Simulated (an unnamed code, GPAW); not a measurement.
## BaCa2As2 (model structure): convergence and level of theory in optics

How far do the settings move the optical read-outs of BaCa2As2 (model structure)? The cell was made here by substitution or stacking, whether or not such a phase is known. It was built so: All Mg replaced by Ca and P replaced by As in the P-3m1 structure of BaMg2P2. The cell is first relaxed with the unnamed code.

Program: GPAW 26.7.0. Level of theory: DFT, PBE, plane-wave PAW (GPAW data sets), scalar-relativistic, RPA, optical limit. Results are calculated unless marked as measured.

## 1. The starting structure

The structure is trigonal, space group P-3m1 (No. 164). Conventional cell: a = 4.895 Å, b = 4.895 Å, c = 8.534 Å, α = 90.00°, β = 90.00°, γ = 120.00°. Nearest to Ba lie 6 As at 3.69 Å. Nearest to As lie 4 Ca at 2.93 to 2.95 Å and 3 Ba at 3.69 Å. Ca has 4 As at 2.93 to 2.95 Å nearest. All Mg replaced by Ca and P replaced by As in the P-3m1 structure of BaMg2P2. Farther neighbours are not listed.

## 2. Relaxation

The structure was built or cut out here, so it is relaxed before any spectrum is computed.

This step: DFT, PBE, plane-wave PAW, default files, scalar-relativistic, relaxation (unnamed code).

File input.yaml:

```yaml
crystal:
  lattice:
    - [4.8947606029, 0.0, 0.0]
    - [-2.4473803014, 4.2389870275, 0.0]
    - [0.0, 0.0, 8.53416457]
  atoms:
    - { symbol: Ba, position: [0.0, 0.0, 0.0] }
    - { symbol: As, position: [0.3333333333, 0.6666666667, 0.27875147] }
    - { symbol: As, position: [0.6666666667, 0.3333333333, 0.72124853] }
    - { symbol: Ca, position: [0.3333333333, 0.6666666667, 0.62186273] }
    - { symbol: Ca, position: [0.6666666667, 0.3333333333, 0.37813727] }
kpoints:
  mp_grid: { grid: [5, 5, 3] }
scf:
  occupations: { method: fermi_dirac, width: 0.05 }
hamiltonian:
  xc: pbe
output:
  forces: true
  stress: true
relax:
  f_tol: 0.02
  max_steps: 50
  cell: {}
```

Command:

```sh
dft run input.yaml --threads 1 --pin off --max-ram 4096MiB --backend cpu --events-out ev --progress --plain --runs-dir out
```

Numbers of over 12 decimals in the logs are rounded to 6 here.

The log of the run:

```text
Engine: dft, aarch64-unknown-linux-gnu
Pseudopotentials: kind: paw
Pseudopotential: Ba, paw, valence charge 10, recommended cutoff 420 eV (normal), Ba.paw
Pseudopotential: As, paw, valence charge 15, recommended cutoff 420 eV (normal), As.paw
Pseudopotential: Ca, paw, valence charge 10, recommended cutoff 420 eV (normal), Ca.paw
Functional definition: PBE
  parameter kappa = 0.804
[...]
cell:  # Å, volume = 166.1764 Å³
    - [4.889808, -2.8838252486223378e-11, 0]
    - [-2.444904, 4.234698, 0]
    - [0, 0, 8.025184]
  atoms:
    - { symbol: Ba, position: [0, 0, 0] }
    - { symbol: As, position: [0.333333, 0.666667, 0.255671] }
    - { symbol: As, position: [0.666667, 0.333333, 0.744329] }
    - { symbol: Ca, position: [0.333333, 0.666667, 0.637707] }
    - { symbol: Ca, position: [0.666667, 0.333333, 0.362293] }
[key lines of the parts left out:]
SCF converged after 4 iterations
Free energy (F): -19301.499267 eV
Fermi energy:    6.865917 eV
P = ⅓ Tr σ = 0.0051 GPa (0.051 kbar)
```

Wall time 30 s (1 thread of Arm Neoverse V1, shared host); peak memory 0.45 GiB.

Relaxation path:

| step | energy less that of the first step (eV) | largest force component (eV/Å) | pressure (GPa) | volume (Å³) |
| --- | --- | --- | --- | --- |
| 1 | 0.0000 | 0.7345 | -1.02 | 177.07 |
| 2 | -0.2419 | 0.1108 | -0.91 | 170.79 |
| 3 | -0.2598 | 0.0269 | -0.15 | 166.95 |
| 4 | -0.2605 | 0.0133 | 0.01 | 166.13 |
| 5* | -0.2600 | 0.0133 | 0.01 | 166.13 |
| 6 | -0.2601 | 0.0025 | 0.01 | 166.18 |
| 7* | -0.2601 | 0.0025 | 0.01 | 166.18 |

Relaxation steps marked * repeat the geometry before them on a plane-wave basis chosen anew for their cell, so energy and pressure can jump there.

The run keeps the 12 symmetry operations that it works with, so distortions that break them were not tested.

| conventional cell, symmetrised | before | after | change |
| --- | --- | --- | --- |
| a (Å) | 4.895 | 4.890 | -0.1 % |
| b (Å) | 4.895 | 4.890 | -0.1 % |
| c (Å) | 8.534 | 8.025 | -6.0 % |
| volume (Å³/atom) | 35.41 | 33.24 | -6.2 % |

The atoms that moved most (Å, as changes of fractional coordinates times the final cell):

| atom | dx | dy | dz | length |
| --- | --- | --- | --- | --- |
| As2 | 0.000 | 0.000 | -0.185 | 0.185 |
| As3 | 0.000 | 0.000 | 0.185 | 0.185 |
| Ca5 | 0.000 | 0.000 | -0.127 | 0.127 |
| Ca4 | 0.000 | 0.000 | 0.127 | 0.127 |

Final coordinates:

```xyz
5
Lattice="4.8898 0.0000 0.0000 -2.4449 4.2347 0.0000 0.0000 0.0000 8.0252" Properties=species:S:1:pos:R:3 pbc="T T T"
Ba    0.0000    0.0000    0.0000
As    0.0000    2.8231    2.0518
As    2.4449    1.4116    5.9734
Ca    0.0000    2.8231    5.1177
Ca    2.4449    1.4116    2.9075
```

The relaxation ends with a largest force component of 0.0025 eV/Å and a pressure of 0.01 GPa.

## 3. Ground state

First the ground state: is it a metal or has it a gap?

This step: DFT, PBE, plane-wave PAW (GPAW data sets), scalar-relativistic, ground state (GPAW 26.7.0).

File gs.py:

```python
from ase import Atoms
from ase.dft.bandgap import bandgap
from gpaw import GPAW, PW, FermiDirac

atoms = Atoms(['Ba', 'As', 'As', 'Ca', 'Ca'],
              cell=[[4.889808380470, -0.000000000029, 0.000000000000],
                    [-2.444904190210, 4.234698277140, 0.000000000000],
                    [0.000000000000, 0.000000000000, 8.025184386300]],
              scaled_positions=[[1.000000000000, 0.000000000000, 0.000000000000],
                                [0.333333333333, 0.666666666667, 0.255671193100],
                                [0.666666666667, 0.333333333333, 0.744328806900],
                                [0.333333333333, 0.666666666667, 0.637707252500],
                                [0.666666666667, 0.333333333333, 0.362292747500]],
              pbc=[True, True, True])
atoms.calc = GPAW(mode=PW(500), xc='PBE', kpts={'size': (5, 5, 3), 'gamma': True},
                  occupations=FermiDirac(0.05), maxiter=150, txt='gs.txt')
print('energy (eV)', atoms.get_potential_energy())
print('Fermi level (eV)', atoms.calc.get_fermi_level())
print('valence electrons', atoms.calc.get_number_of_electrons())
print('gap (eV)', bandgap(atoms.calc, output=None)[0])
print('direct gap (eV)', bandgap(atoms.calc, direct=True, output=None)[0])
atoms.calc.write('gs.gpw')
```

Command:

```sh
OMP_NUM_THREADS=1 python gs.py
```

The log of the run:

```text
__  _  _
 | _ |_)|_||  |
 |__||  | ||/\| - 26.7.0

Versions:
  Python: 3.12.14
  ASE:    3.29.0
  Numpy:  2.5.5
  Scipy:  1.18.1
  Libxc:  7.0.0

Input parameters:
  mode=PW(ecut=500.0),
  kpts=MonkhorstPack(size=(5, 5, 3), gamma=True),
  maxiter=150,
  occupations=Occupations(name='fermi-dirac', width=0.05, fixmagmom=False),
  xc=XC(name='PBE')

Diagonalizing LCAO Hamiltonian
Converting LCAO to pw mode

[...]
|         21 |         7.107 |     0.000 |
|         22 |         7.635 |     0.000 |

Gap: 1.511 eV
Transition (v -> c):
  (s=0, k=0, n=19, [0.00, 0.00, 0.00]) -> (s=0, k=8, n=20, [0.40, 0.00, 0.00])
Direct/indirect transitions are different
Direct gap: 1.627 eV
Transition at: (s=0, k=8, n=19, [0.40, 0.00, 0.00])

--- standard output ---
energy (eV) -21.167642
Fermi level (eV) 4.772106
valence electrons 40.0
gap (eV) 1.511007
direct gap (eV) 1.627339
[key lines of the parts left out:]
Converged in 11 steps
Free energy:     -21.167642
dipole moment: (-14.793544, -25.623170, -48.558516)  # |e|*Ang
```

Read-outs, printed or worked out from the files:

* energy: -21.17 eV
* Fermi energy: 4.772 eV
* gap on the k-mesh: 1.511 eV
* direct gap on the mesh: 1.627 eV
* electrons: 40

There is a gap, 1.51 eV on this mesh (points off the mesh can give less), so no carriers' term is needed.

## 4. Bands for the response

At the fixed density, many empty bands are solved on the mesh of the response, since the spectrum sums over them.

This step: DFT, PBE, plane-wave PAW (GPAW data sets), scalar-relativistic, bands at fixed density (GPAW 26.7.0).

File nscf.py:

```python
from ase.dft.bandgap import bandgap
from gpaw import GPAW, FermiDirac

calc = GPAW('gs.gpw').fixed_density(kpts={'size': (8, 8, 4), 'gamma': True}, nbands=79, convergence={'bands': 73},
                                    occupations=FermiDirac(0.001), txt='nscf.txt')
print('gap (eV)', bandgap(calc, output=None)[0])
print('direct gap (eV)', bandgap(calc, direct=True, output=None)[0])
print('top band over the Fermi level (eV)', min(calc.get_eigenvalues(kpt=k)[72] for k in range(len(calc.get_ibz_k_points()))) - calc.get_fermi_level())
calc.write('full.gpw', mode='all')
```

Command:

```sh
OMP_NUM_THREADS=1 python nscf.py
```

The log of the run:

```text
Diagonalizing LCAO Hamiltonian
Converting LCAO to pw mode
convergence criteria:
- Maximum integral of absolute [eigenst]ate change: 4e-08 eV^2 / valence electron
maximum number of iterations: 150

SCF iterations
|iter     |      energy | eigst |  dens |
|iter:   1||             | +3.61 |       |
|iter:   2||             | +2.34 |       |
|iter:   3||             | +1.31 |       |
[...]
|iter:  16||             | -6.80 |       |
|iter:  17||             | -7.34 |       |
|iter:  18||             | -7.51c|       |
SCF steps: 18
  __  _  _
 | _ |_)|_||  |
 |__||  | ||/\| - 26.7.0

Versions:
  Python: 3.12.14
  ASE:    3.29.0
  Numpy:  2.5.5
  Scipy:  1.18.1
  Libxc:  7.0.0

Input parameters:
  mode=PW(ecut=500.0),
  convergence={'bands': 73},
  gpts=array([27, 27, 42]),
  kpts=MonkhorstPack(size=(8, 8, 4), gamma=True),
  maxiter=150,
  nbands=79,
  occupations=Occupations(name='fermi-dirac', width=0.001, fixmagmom=False),
  parallel={},
  xc=XC(name='PBE')

--- standard output ---
gap (eV) 1.402577
direct gap (eV) 1.496314
top band over the Fermi level (eV) 19.762013
```

This step gave:

```
gap on the k-mesh      : 1.403 eV
direct gap on the mesh : 1.496 eV
```

## 5. Dielectric function, RPA

Transitions between filled and empty bands, summed over the zone, give the optical response, so mesh, band count and broadening shape it.

The induced potential is part of this response.

This step: DFT, PBE, plane-wave PAW (GPAW data sets), scalar-relativistic, RPA, optical limit (GPAW 26.7.0).

File df.py:

```python
from gpaw.response.df import DielectricFunction

df = DielectricFunction('full.gpw', frequencies={'type': 'nonlinear', 'domega0': 0.03, 'omega2': 8},
                        ecut=60,
                        eta=0.15,
                        nbands=73,
                        txt='df.txt')
for direction in ['x', 'z']:
    df.get_dielectric_function(xc='RPA', direction=direction, filename=f'df_{direction}.csv')
```

Command:

```sh
OMP_NUM_THREADS=1 python df.py
```

The log of the run:

```text
Using integrator: PointIntegrator
NonLinearFrequencyDescriptor(from 0.000 to 62.066 eV, 492 points)
Nonperiodic BCs:  [False False False]
Using integrator: PointIntegrator
NonLinearFrequencyDescriptor(from 0.000 to 62.066 eV, 492 points)
Nonperiodic BCs:  [False False False]

Calculating chi0 body with:
    Ground state adapter containing:
    Number of spins: 1
    Number of kpoints: 256
    Number of irreducible kpoints: 35
    Number of completely occupied states: 20
    Number of partially occupied states: 20

    Linear response parametrization:
    q_c: [0.0, 0.0, 0.0]
[...]
Calculating chi0 optical extensions with:
    Ground state adapter containing:
    Number of spins: 1
    Number of kpoints: 256
    Number of irreducible kpoints: 35
    Number of completely occupied states: 20
    Number of partially occupied states: 20

    Linear response parametrization:
    Number of frequency points: 492
    Planewave cutoff: 60.0
    Number of bands: 73
    Number of planewaves: 161
    Broadening (eta): 0.15
Integrating chi0 head and wings.

Symmetries of q_c:
    Direct symmetries (Uq -> q): 12
    Indirect symmetries (TUq -> q): 0
In total 12 allowed symmetries.

35 groups of equivalent kpoints. 86.328125% reduction.

Integral kind: spectral function wings
```

This step gave:

| Property | Result |
| --- | --- |
| electronic dielectric constant ε∞, mean over x, y and z (by symmetry where fewer were run) | 6.643 |
| main peak of Im epsilon, first axis | 5.513 eV |
| centre of weight of the strongest loss peak in the window | 11.85 eV |

Values under the direct gap are tails of Lorentzian lines. Im ε against photon energy; read off at these points:

| photon energy (eV) | E ∥ x | E ∥ z |
| --- | --- | --- |
| 0.0 | 0 | 0 |
| 0.5 | 0.0850 | 0.0783 |
| 1.0 | 0.248 | 0.198 |
| 1.5 | 1.30 | 0.530 |
| 2.0 | 2.97 | 2.47 |
| 2.5 | 4.06 | 5.21 |
| 3.0 | 5.42 | 9.32 |
| 3.5 | 5.42 | 7.43 |
| 4.0 | 6.65 | 7.25 |
| 4.5 | 6.40 | 6.64 |
| 5.0 | 5.93 | 5.57 |
| 5.5 | 7.27 | 4.39 |
| 6.0 | 5.85 | 4.18 |
| 6.5 | 3.92 | 3.43 |
| 7.0 | 3.01 | 2.36 |
| 7.5 | 1.69 | 1.67 |
| 8.0 | 1.44 | 1.84 |
| 8.5 | 1.40 | 1.78 |
| 9.0 | 1.40 | 1.72 |
| 9.5 | 1.28 | 1.33 |
| 10.0 | 1.19 | 1.18 |
| 10.5 | 0.821 | 0.800 |
| 11.0 | 0.639 | 0.722 |
| 11.5 | 0.604 | 0.635 |
| 12.0 | 0.552 | 0.698 |
| 12.5 | 0.548 | 0.651 |
| 13.0 | 0.571 | 0.555 |
| 13.5 | 0.533 | 0.504 |
| 14.0 | 0.608 | 0.457 |
| 14.5 | 0.612 | 0.532 |
| 15.0 | 0.674 | 0.629 |
| 15.5 | 0.597 | 0.553 |
| 16.0 | 0.490 | 0.480 |
| 16.5 | 0.449 | 0.470 |
| 17.0 | 0.411 | 0.401 |
| 17.5 | 0.430 | 0.347 |
| 18.0 | 0.437 | 0.352 |
| 18.5 | 0.429 | 0.405 |
| 19.0 | 0.496 | 0.409 |
| 19.5 | 0.585 | 0.426 |

The Im ε (E ∥ x) has its highest peak at 5.51 eV. 

## 6. ALDA kernel

The adiabatic LDA kernel adds short-range exchange and correlation to the response; in crystals it binds no excitons.

This step: DFT, PBE, plane-wave PAW (GPAW data sets), scalar-relativistic, linear-response TDDFT with the ALDA kernel, optical limit (GPAW 26.7.0).

Edit df.py of step 5 so:

```diff
@@ -8,2 +8,2 @@
 for direction in ['x', 'z']:
-    df.get_dielectric_function(xc='RPA', direction=direction, filename=f'df_{direction}.csv')
+    df.get_dielectric_function(xc='ALDA', direction=direction, filename=f'df_{direction}.csv')
```

Command:

```sh
OMP_NUM_THREADS=1 python df.py
```

The log of the run:

```text
Using integrator: PointIntegrator
NonLinearFrequencyDescriptor(from 0.000 to 62.066 eV, 492 points)
Nonperiodic BCs:  [False False False]
Using integrator: PointIntegrator
NonLinearFrequencyDescriptor(from 0.000 to 62.066 eV, 492 points)
Nonperiodic BCs:  [False False False]

Calculating chi0 body with:
    Ground state adapter containing:
    Number of spins: 1
    Number of kpoints: 256
    Number of irreducible kpoints: 35
    Number of completely occupied states: 20
    Number of partially occupied states: 20

    Linear response parametrization:
    q_c: [0.0, 0.0, 0.0]
[...]
Calculating chi0 optical extensions with:
    Ground state adapter containing:
    Number of spins: 1
    Number of kpoints: 256
    Number of irreducible kpoints: 35
    Number of completely occupied states: 20
    Number of partially occupied states: 20

    Linear response parametrization:
    Number of frequency points: 492
    Planewave cutoff: 60.0
    Number of bands: 73
    Number of planewaves: 161
    Broadening (eta): 0.15
Integrating chi0 head and wings.

Symmetries of q_c:
    Direct symmetries (Uq -> q): 12
    Indirect symmetries (TUq -> q): 0
In total 12 allowed symmetries.

35 groups of equivalent kpoints. 86.328125% reduction.

Integral kind: spectral function wings
```

Numbers from this step:

```
electronic dielectric constant ε∞, mean over x, y and z (by symmetry where fewer were run) : 7.260
main peak of Im epsilon, first axis                                                        : 5.436 eV
centre of weight of the strongest loss peak in the window                                  : 11.45 eV
```

The runs together, line E ∥ x. Table of Im ε, E ∥ x by photon energy; read off at these points:

| photon energy (eV) | base run | ALDA kernel |
| --- | --- | --- |
| 0.00 | 0 | 0 |
| 0.50 | 0.0850 | 0.0981 |
| 1.00 | 0.248 | 0.285 |
| 1.50 | 1.30 | 1.48 |
| 2.00 | 2.97 | 3.49 |
| 2.50 | 4.06 | 4.80 |
| 3.00 | 5.42 | 6.45 |
| 3.50 | 5.42 | 6.40 |
| 4.00 | 6.65 | 7.80 |
| 4.50 | 6.40 | 7.31 |
| 5.00 | 5.93 | 6.73 |
| 5.42 | 7.18 | 7.96 |
| 5.50 | 7.27 | 7.88 |
| 6.00 | 5.85 | 5.42 |
| 6.50 | 3.92 | 3.55 |
| 7.00 | 3.01 | 2.54 |
| 7.50 | 1.69 | 1.53 |
| 8.00 | 1.44 | 1.34 |
| 8.50 | 1.40 | 1.41 |
| 9.00 | 1.40 | 1.41 |
| 9.50 | 1.28 | 1.27 |
| 10.00 | 1.19 | 1.12 |
| 10.50 | 0.821 | 0.776 |
| 11.00 | 0.639 | 0.638 |
| 11.50 | 0.604 | 0.616 |
| 12.00 | 0.552 | 0.574 |
| 12.50 | 0.548 | 0.570 |
| 13.00 | 0.571 | 0.571 |
| 13.50 | 0.533 | 0.545 |
| 14.00 | 0.608 | 0.618 |
| 14.50 | 0.612 | 0.654 |
| 15.00 | 0.674 | 0.720 |
| 15.50 | 0.597 | 0.559 |
| 16.00 | 0.490 | 0.476 |
| 16.50 | 0.449 | 0.439 |
| 17.00 | 0.411 | 0.410 |
| 17.50 | 0.430 | 0.481 |
| 18.00 | 0.437 | 0.488 |
| 18.50 | 0.429 | 0.479 |
| 19.00 | 0.496 | 0.536 |
| 19.50 | 0.585 | 0.651 |

ε∞ goes from 6.64 to 7.26, the main peak goes from 5.51 to 5.44 eV and the centre of weight of the strongest loss peak goes from 11.9 to 11.5 eV.

The Im ε, E ∥ x (base run) has its highest peak at 5.51 eV. 

## 7. Outcome

```yaml
electronic_dielectric_constant_eps_infinity_mean_over_x_y_and_z_by_symmetry_where_fewer_were_run_rpa: 6.64
main_peak_of_im_epsilon_first_axis: 5.51 eV
centre_of_weight_of_the_strongest_loss_peak_in_the_window_first_axis: 11.9 eV
```

ε∞ moves in “ALDA kernel” (+9 %). On the mesh the gap is 1.40 eV and the least direct gap 1.50 eV, so on this mesh the band edges lie at different points. In the base spectrum excitons and phonon-assisted transitions are missing; PBE gaps are as a rule too small, which pulls the onset down and ε∞ up. Spin-orbit coupling is left out although heavy atoms are present. The sum runs over mesh points, so small or evenly spaced maxima can still be ripples of the mesh. The curves end at 20 eV, about where the summed bands run out. The mesh misses the corner K of the hexagonal zone, so gaps read from it can be too wide where band edges lie there.

[Machine, clock and banner lines and Python warnings are left out of the logs.]

[Logs are printed without paths, hosts, clocks, repeated set-up lines and the standing remarks that a program may print on its own settings, such as how far it seeks lower states.]

[Hosts, paths, dates, database ids (printed as entryN), source tags and the programs' standing remarks are cut or masked in the printed files.]
